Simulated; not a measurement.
## AlAs (F-43m): optical mode 1 T2, doublet against strain, fitted and tested on a withheld row

System: AlAs (F-43m), 1 Al and 1 As in the cell. From the study “AlAs (F-43m) under uniaxial strain along [001]”.

Method: DFT LDA, scalar-relativistic, plane waves, PAW; PAW set soft_1. Settings shared by all rows: cutoff 420 eV. With the field response the log warns that the k mesh is coarse for the force constants too, so the frequencies are to be taken as unconverged. These are harmonic frequencies at zero temperature: anharmonic shifts, linewidths and thermal expansion are left out. The PAW files were made for PBE; the program adapts parts of them to the functional of the run, but their partial waves stay those of PBE, an approximation that was not tested in this session. Only the zone centre was solved, so an instability at another wavevector cannot show here.

Without the LO-TO term; optical modes are counted from below at rest and tracked from member to member by their patterns, and modes that stay within 0.3 cm⁻¹ of each other stand once; labels, where given, are those at rest; the edges not held and the atoms are relaxed in each cell.

Results; the value marked ? is withheld:

| strain (%) | optical mode 1 T2, doublet (cm⁻¹) |
| --- | --- |
| -4 | ? |
| -3 | 363.27 |
| -2 | 361.80 |
| -1 | 360.16 |
| 0 | 358.35 |
| 1 | 356.37 |
| 2 | 354.24 |
| 3 | 351.97 |
| 4 | 349.57 |

Fit the rows given and predict the optical mode 1 T2, doublet at strain = -4 %.

**Law.** A mode that keeps its pattern shifts smoothly with strain, linearly at first; a cubic holds the slope and its change. In symbols, ω = c0 + c1 x + c2 x² + c3 x³, x in %, with optical mode 1 T2, doublet in cm⁻¹.

**Fit.** Least squares on 8 rows gives c0 = 358.346, c1 = -1.897, c2 = -0.08066 and c3 = 0.0015909.

| strain (%) | computed | fit | computed − fit |
| --- | --- | --- | --- |
| -3 | 363.27 | 363.268 | 0.002 |
| -2 | 361.80 | 361.805 | -0.005 |
| -1 | 360.16 | 360.161 | -0.001 |
| 0 | 358.35 | 358.346 | 0.004 |
| 1 | 356.37 | 356.370 | 0.000 |
| 2 | 354.24 | 354.242 | -0.002 |
| 3 | 351.97 | 351.972 | -0.002 |
| 4 | 349.57 | 349.569 | 0.001 |

At zero strain the mode shifts by -1.9 cm⁻¹, or -0.529 %, for each percent of strain.

**Prediction.** At strain = -4 % the law predicts 364.542 cm⁻¹. The computed value is 364.56 cm⁻¹, 0.018 above the prediction (under 0.1 % of it). The row lies beyond the fitted rows, so this is an extrapolation. The miss is 7.3 times the rms residual of the fit, 0.003.

Wall times in the study that this comes from, which may hold more runs than are used here (LDA, AlAs, 2 atoms, cutoff 420 eV), all on 4 threads of Arm Neoverse V2, shared host:

| run | k-mesh | runs | wall time |
| --- | --- | --- | --- |
| cell relaxation | 8×8×8 | 1 | 2 s |
| cell relaxation | 12×12×12 | 9 | 2.5 to 9.4 s each |
| DFPT phonons | 12×12×12 | 9 | 29 s to 1.8 min each |

[Hosts, paths, dates, database ids (printed as entryN), source tags and the programs' standing remarks are cut or masked in the printed files.]
